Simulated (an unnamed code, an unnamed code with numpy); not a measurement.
# GaAs: band edges against volume, part 3 of 3

How do the gap and the masses of GaAs follow its volume? The cell was relaxed beforehand at this level; its volume lies 0.6 % over that of the starting entry.

unnamed code; DFT r2SCAN, spin-orbit coupling, plane waves, PAW; PAW set soft_1.

So far, gap (eV): step 4 (band edges, V/V0 = 1) 0.866; step 10 (cell volume -4.0 %) 1.20; step 12 (cell volume +4.0 %) 0.556; step 14 (cell volume -6.0 %) 1.37; step 16 (cell volume +6.0 %) 0.408.

## Step 18: Band edges, V/V0 = 0.91

Input file input.yaml:

```yaml
crystal:
  lattice:
    - [0.0, 2.7448170903, 2.7448170903]
    - [2.7448170903, 0.0, 2.7448170903]
    - [2.7448170903, 2.7448170903, 0.0]
  atoms:
    - { symbol: Ga, position: [0.0, 0.0, 0.0] }
    - { symbol: As, position: [0.75, 0.75, 0.75] }
kpoints:
  mp_grid: { grid: [6, 6, 6] }
hamiltonian:
  xc: r2scan
  pseudopotentials: { kind: paw_fr, paw: { folder: soft_1 } }
scf:
  occupations: { method: gaussian, width: 0.01 }
  n_extra_bands: 16
output:
  eigenvalues: true
  eigenstates:
    kpoints:
      - [0.0, 0.0, 0.0]
      - [0.0, 0.00349481, 0.00349481]
      - [0.00349481, 0.0, 0.00349481]
      - [0.00349481, 0.00349481, 0.0]
      - [0.002471204, 0.002471204, 0.004942407]
      - [-0.002471204, 0.002471204, 0.0]
      - [0.002471204, 0.004942407, 0.002471204]
      - [-0.002471204, 0.0, 0.002471204]
      [... 204 more points cut here ...]
magnetization:
  noncollinear: true
  spin_orbit: true
checkpoint:
  read: start.run
  write: ck
  compress: false
  write_wavefunctions: false
  write_every: 100000
```

On the command line:

```
$ dft run input.yaml --threads 4 --pin off --max-ram 9216MiB --backend cpu --events-out ev --progress --plain --runs-dir out
```

Numbers of over 12 decimals in the logs are rounded to 6 here.

Log:

```text
[...]
Crystal: 2 atoms, lattice volume = 41.359 Å³
Basis set: ecut = 500 eV, 1067 PW (Γ), exchange–correlation on 120×120×120 points (64 copies of the dense FFT grid, shifted against one another)
Bands: 44, of which v1, the nominal top of the filled ones, is band 28 counted from 1 (27 counted from 0)
Symmetry: 24 space group operations + 24 with time reversal
[...]
k-point 0: bands = [... 24 lower, 9.0346, 9.0346, 9.0346, 9.0346, 10.6759, 10.6759, 12.8612, 12.8612, ... 12 higher]
  k-point 1: bands = [... 24 lower, 8.3664, 8.3664, 8.5795, 8.5836, 11.3587, 11.3587, 13.5539, 13.5539, ... 12 higher]
  k-point 2: bands = [... 24 lower, 7.7331, 7.7331, 7.9422, 7.9455, 10.8154, 10.8154, 13.9915, 13.9915, ... 12 higher]
  k-point 15: bands = [... 24 lower, 4.9907, 5.0972, 5.1910, 5.2295, 12.5149, 12.5488, 12.8445, 12.9164, ... 12 higher]
[key lines of the parts left out:]
SCF converged after 3 iterations
Magnetization: |M| = 0.0000 μB,  M = (+0.0000, +0.0000, +0.0000) μB
Free energy (F): -8650.175912 eV
Fermi energy:    9.772845 eV
```

The job ended after 43 s (4 threads of Intel Xeon at 2.50GHz (Skylake/Cascade Lake), shared host; peak memory 0.91 GiB).

Principal masses from central differences at 0.008 and 0.03 1/Å; none where several bands meet, where no mass tensor could be fitted or where the gap at the point is too small for a parabola. Band extrema:

| band | point | k1 | k2 | k3 | valleys in the zone | degeneracy | E - E_VBM (eV) | direct gap there (eV) | m1 (m_e) | m2 (m_e) | m3 (m_e) | DOS mass of one valley (m_e) | conductivity mass (m_e) | non-parabolicity (1/eV) |
| --- | --- | --- | --- | --- | --- | --- | --- | --- | --- | --- | --- | --- | --- | --- |
| conduction | Γ | 0 | 0 | 0 | 1 | 2 | 1.641 | 1.641 | 0.0834 | 0.0834 | 0.0834 | 0.0834 | 0.0834 | 0.78 |
| conduction | L | 0 | 0.5 | 0 | 4 | 2 | 1.547 | 2.887 | 0.115 | 0.115 | 1.74 | 0.284 | 0.166 | 0.36 |
| valence | Γ | 0 | 0 | 0 | 1 | 4 | 0 | 1.641 | - | - | - | - | - | - |
| conduction | Γ-X 0.87 | 0 | 0.4361 | 0.4361 | 6 | 2 | 1.45 | 4.558 | 0.21 | 0.21 | 1.3 | 0.386 | 0.292 | - |

The gap is 1.450 eV, +584 meV against the first member of the series.

## Step 19: Cell, V/V0 = 0.88

The cell differs from the one that the last finished run ended in (a 3.882 → 3.839 Å, b 3.882 → 3.839 Å, c 3.882 → 3.839 Å).

input.yaml, the sections that differ from step 18:

```yaml
crystal:
  lattice:
    - [0.0, 2.7143165981, 2.7143165981]
    - [2.7143165981, 0.0, 2.7143165981]
    - [2.7143165981, 2.7143165981, 0.0]
  atoms:
    - { symbol: Ga, position: [0.0, 0.0, 0.0] }
    - { symbol: As, position: [0.75, 0.75, 0.75] }
scf:
  occupations: { method: gaussian, width: 0.02 }
output:
  forces: true
  stress: true
  eigenvalues: true
# kpoints, hamiltonian, magnetization: as in step 18
# checkpoint: removed
```

Log:

```text
[...]
Crystal: 2 atoms, lattice volume = 39.996 Å³
Basis set: ecut = 500 eV, 965 PW (Γ), exchange–correlation on 120×120×120 points (64 copies of the dense FFT grid, shifted against one another)
Bands: 36, of which v1, the nominal top of the filled ones, is band 28 counted from 1 (27 counted from 0)
[...]
k-point 1: bands = [... 24 lower, 8.8449, 8.8449, 9.0607, 9.0651, 12.0115, 12.0115, 14.0816, 14.0816, ... 4 higher]
  k-point 2: bands = [... 24 lower, 8.1845, 8.1845, 8.3967, 8.4003, 11.4322, 11.4322, 14.5114, 14.5114, ... 4 higher]
  k-point 15: bands = [... 24 lower, 5.3212, 5.4274, 5.5188, 5.5590, 13.0104, 13.0438, 13.3937, 13.4618, ... 4 higher]
[key lines of the parts left out:]
SCF converged after 8 iterations
Magnetization: |M| = 0.0000 μB,  M = (+0.0000, +0.0000, +0.0000) μB
Free energy (F): -8650.087213 eV
Fermi energy:    10.240110 eV
P = ⅓ Tr σ = 12.4373 GPa (124.373 kbar)
```

It took 9.1 s on 4 threads; peak memory 0.67 GiB.

The pressure is 12.44 GPa.

The run ends at a pressure of 12.44 GPa.

## Step 20: Band edges, V/V0 = 0.88

input.yaml, the sections that differ from step 19:

```yaml
scf:
  occupations: { method: gaussian, width: 0.01 }
  n_extra_bands: 16
output:
  eigenvalues: true
  eigenstates:
    kpoints:
      - [0.0, 0.0, 0.0]
      - [0.0, 0.003455975, 0.003455975]
      - [0.003455975, 0.0, 0.003455975]
      - [0.003455975, 0.003455975, 0.0]
      - [0.002443744, 0.002443744, 0.004887487]
      - [-0.002443744, 0.002443744, 0.0]
      - [0.002443744, 0.004887487, 0.002443744]
      - [-0.002443744, 0.0, 0.002443744]
      [... 204 more points cut here ...]
checkpoint:
  read: start.run
  write: ck
  compress: false
  write_wavefunctions: false
  write_every: 100000
# crystal, kpoints, hamiltonian, magnetization: as in step 19
```

Log:

```text
[...]
Crystal: 2 atoms, lattice volume = 39.996 Å³
Basis set: ecut = 500 eV, 965 PW (Γ), exchange–correlation on 120×120×120 points (64 copies of the dense FFT grid, shifted against one another)
Bands: 44, of which v1, the nominal top of the filled ones, is band 28 counted from 1 (27 counted from 0)
Symmetry: 24 space group operations + 24 with time reversal
[...]
k-point 0: bands = [... 24 lower, 9.5398, 9.5398, 9.5398, 9.5398, 11.4651, 11.4651, 13.3626, 13.3626, ... 12 higher]
  k-point 1: bands = [... 24 lower, 8.8449, 8.8449, 9.0608, 9.0651, 12.0115, 12.0115, 14.0816, 14.0816, ... 12 higher]
  k-point 2: bands = [... 24 lower, 8.1845, 8.1845, 8.3967, 8.4003, 11.4322, 11.4322, 14.5114, 14.5114, ... 12 higher]
  k-point 15: bands = [... 24 lower, 5.3212, 5.4274, 5.5188, 5.5590, 13.0104, 13.0438, 13.3937, 13.4618, ... 12 higher]
[key lines of the parts left out:]
SCF converged after 3 iterations
Magnetization: |M| = 0.0000 μB,  M = (+0.0000, +0.0000, +0.0000) μB
Free energy (F): -8650.087213 eV
Fermi energy:    10.240156 eV
```

Wall time 41 s (4 threads); peak memory 0.86 GiB; 2.6 min of CPU time.

Principal masses from central differences at 0.008 and 0.03 1/Å; none where several bands meet, where no mass tensor could be fitted or where the gap at the point is too small for a parabola. Band extrema:

| band | point | k1 | k2 | k3 | valleys in the zone | degeneracy | E - E_VBM (eV) | direct gap there (eV) | m1 (m_e) | m2 (m_e) | m3 (m_e) | DOS mass of one valley (m_e) | conductivity mass (m_e) | non-parabolicity (1/eV) |
| --- | --- | --- | --- | --- | --- | --- | --- | --- | --- | --- | --- | --- | --- | --- |
| conduction | Γ | 0 | 0 | 0 | 1 | 2 | 1.925 | 1.925 | 0.0942 | 0.0942 | 0.0942 | 0.0942 | 0.0942 | 0.76 |
| conduction | L | 0 | 0.5 | 0 | 4 | 2 | 1.655 | 3.055 | 0.117 | 0.117 | 1.76 | 0.288 | 0.169 | 0.35 |
| valence | Γ | 0 | 0 | 0 | 1 | 4 | 0 | 1.925 | - | - | - | - | - | - |
| conduction | Γ-X 0.88 | 0 | 0.4414 | 0.4414 | 6 | 2 | 1.383 | 4.642 | 0.21 | 0.21 | 1.54 | 0.408 | 0.295 | - |

The gap is 1.383 eV, +517 meV against the first member of the series.

## Step 21: The series

This step: DFT r2SCAN, spin-orbit coupling, plane waves, PAW; PAW set soft_1 (unnamed code with numpy post-processing).

Volume imposed; symmetry fixes shape and sites; hole masses are thermal values and scatter by a few per cent. Series, by row:

| V/V0 | strain of the first free axis | strain of the second free axis | pressure (GPa) | volume (Å³/atom) | gap (eV) | VBM | CBM | electron conductivity mass (m_e) | hole conductivity mass (m_e) | next valence level below the top (eV) |
| --- | --- | --- | --- | --- | --- | --- | --- | --- | --- | --- |
| 0.88 | - | - | 12.44 | 20 | 1.383 | Γ | Γ-X 0.88 | 0.295 | 0.368 | 0.3446 |
| 0.91 | - | - | 8.51 | 20.68 | 1.45 | Γ | Γ-X 0.87 | 0.292 | 0.384 | 0.3395 |
| 0.94 | - | - | 5.19 | 21.36 | 1.37 | Γ | Γ | 0.0724 | 0.402 | 0.3348 |
| 0.96 | - | - | 3.27 | 21.82 | 1.197 | Γ | Γ | 0.0651 | 0.41 | 0.3319 |
| 0.98 | - | - | 1.54 | 22.27 | 1.029 | Γ | Γ | 0.0576 | 0.42 | 0.329 |
| 1 | - | - | 0 | 22.73 | 0.8659 | Γ | Γ | 0.0501 | 0.436 | 0.3263 |
| 1.02 | - | - | -1.38 | 23.18 | 0.7083 | Γ | Γ | 0.0425 | 0.448 | 0.3237 |
| 1.04 | - | - | -2.61 | 23.63 | 0.5558 | Γ | Γ | 0.0349 | 0.459 | 0.3213 |
| 1.06 | - | - | -3.71 | 24.09 | 0.4083 | Γ | Γ | 0.0271 | 0.469 | 0.3189 |

## Step 22: What came out

| Property | Result |
| --- | --- |
| V/V0 = 0.88 | gap 1.383 eV, electron conductivity mass 0.295 mₑ, pressure 12.4 GPa |
| V/V0 = 0.91 | gap 1.450 eV, electron conductivity mass 0.292 mₑ, pressure 8.5 GPa |
| V/V0 = 0.94 | gap 1.370 eV, electron conductivity mass 0.0724 mₑ, pressure 5.2 GPa |
| V/V0 = 0.96 | gap 1.197 eV, electron conductivity mass 0.0651 mₑ, pressure 3.3 GPa |
| V/V0 = 0.98 | gap 1.029 eV, electron conductivity mass 0.0576 mₑ, pressure 1.5 GPa |
| V/V0 = 1 | gap 0.866 eV, electron conductivity mass 0.0501 mₑ, pressure 0.0 GPa |
| V/V0 = 1.02 | gap 0.708 eV, electron conductivity mass 0.0425 mₑ, pressure -1.4 GPa |
| V/V0 = 1.04 | gap 0.556 eV, electron conductivity mass 0.0349 mₑ, pressure -2.6 GPa |
| V/V0 = 1.06 | gap 0.408 eV, electron conductivity mass 0.0271 mₑ, pressure -3.7 GPa |

In words: A parabola through the 5 volumes nearest rest with the conduction minimum at Γ gives dE_g/dlnV = -8.00 eV at V/V0 = 1, and the pressures give a bulk modulus of 73 GPa there, so the gap moves by 109 meV/GPa. The structure type is kept, and no dislocations or phase changes relieve the strain. Masses in the series are curvatures where the edge is a single band and thermal averages where it is degenerate or crowded, so they are not all alike in kind. Semilocal functionals usually give gaps that are too small, and light masses that are too light along with them. The PAW files were made for PBE, whichever functional acts on the valence electrons.

[Launcher and loader lines and one remark on files are left out of these logs.]

[Logs are printed without paths, hosts, clocks, repeated set-up lines and the standing remarks that a program may print on its own settings, such as how far it seeks lower states.]

[Hosts, paths, dates, database ids (printed as entryN), source tags and the programs' standing remarks are cut or masked in the printed files.]
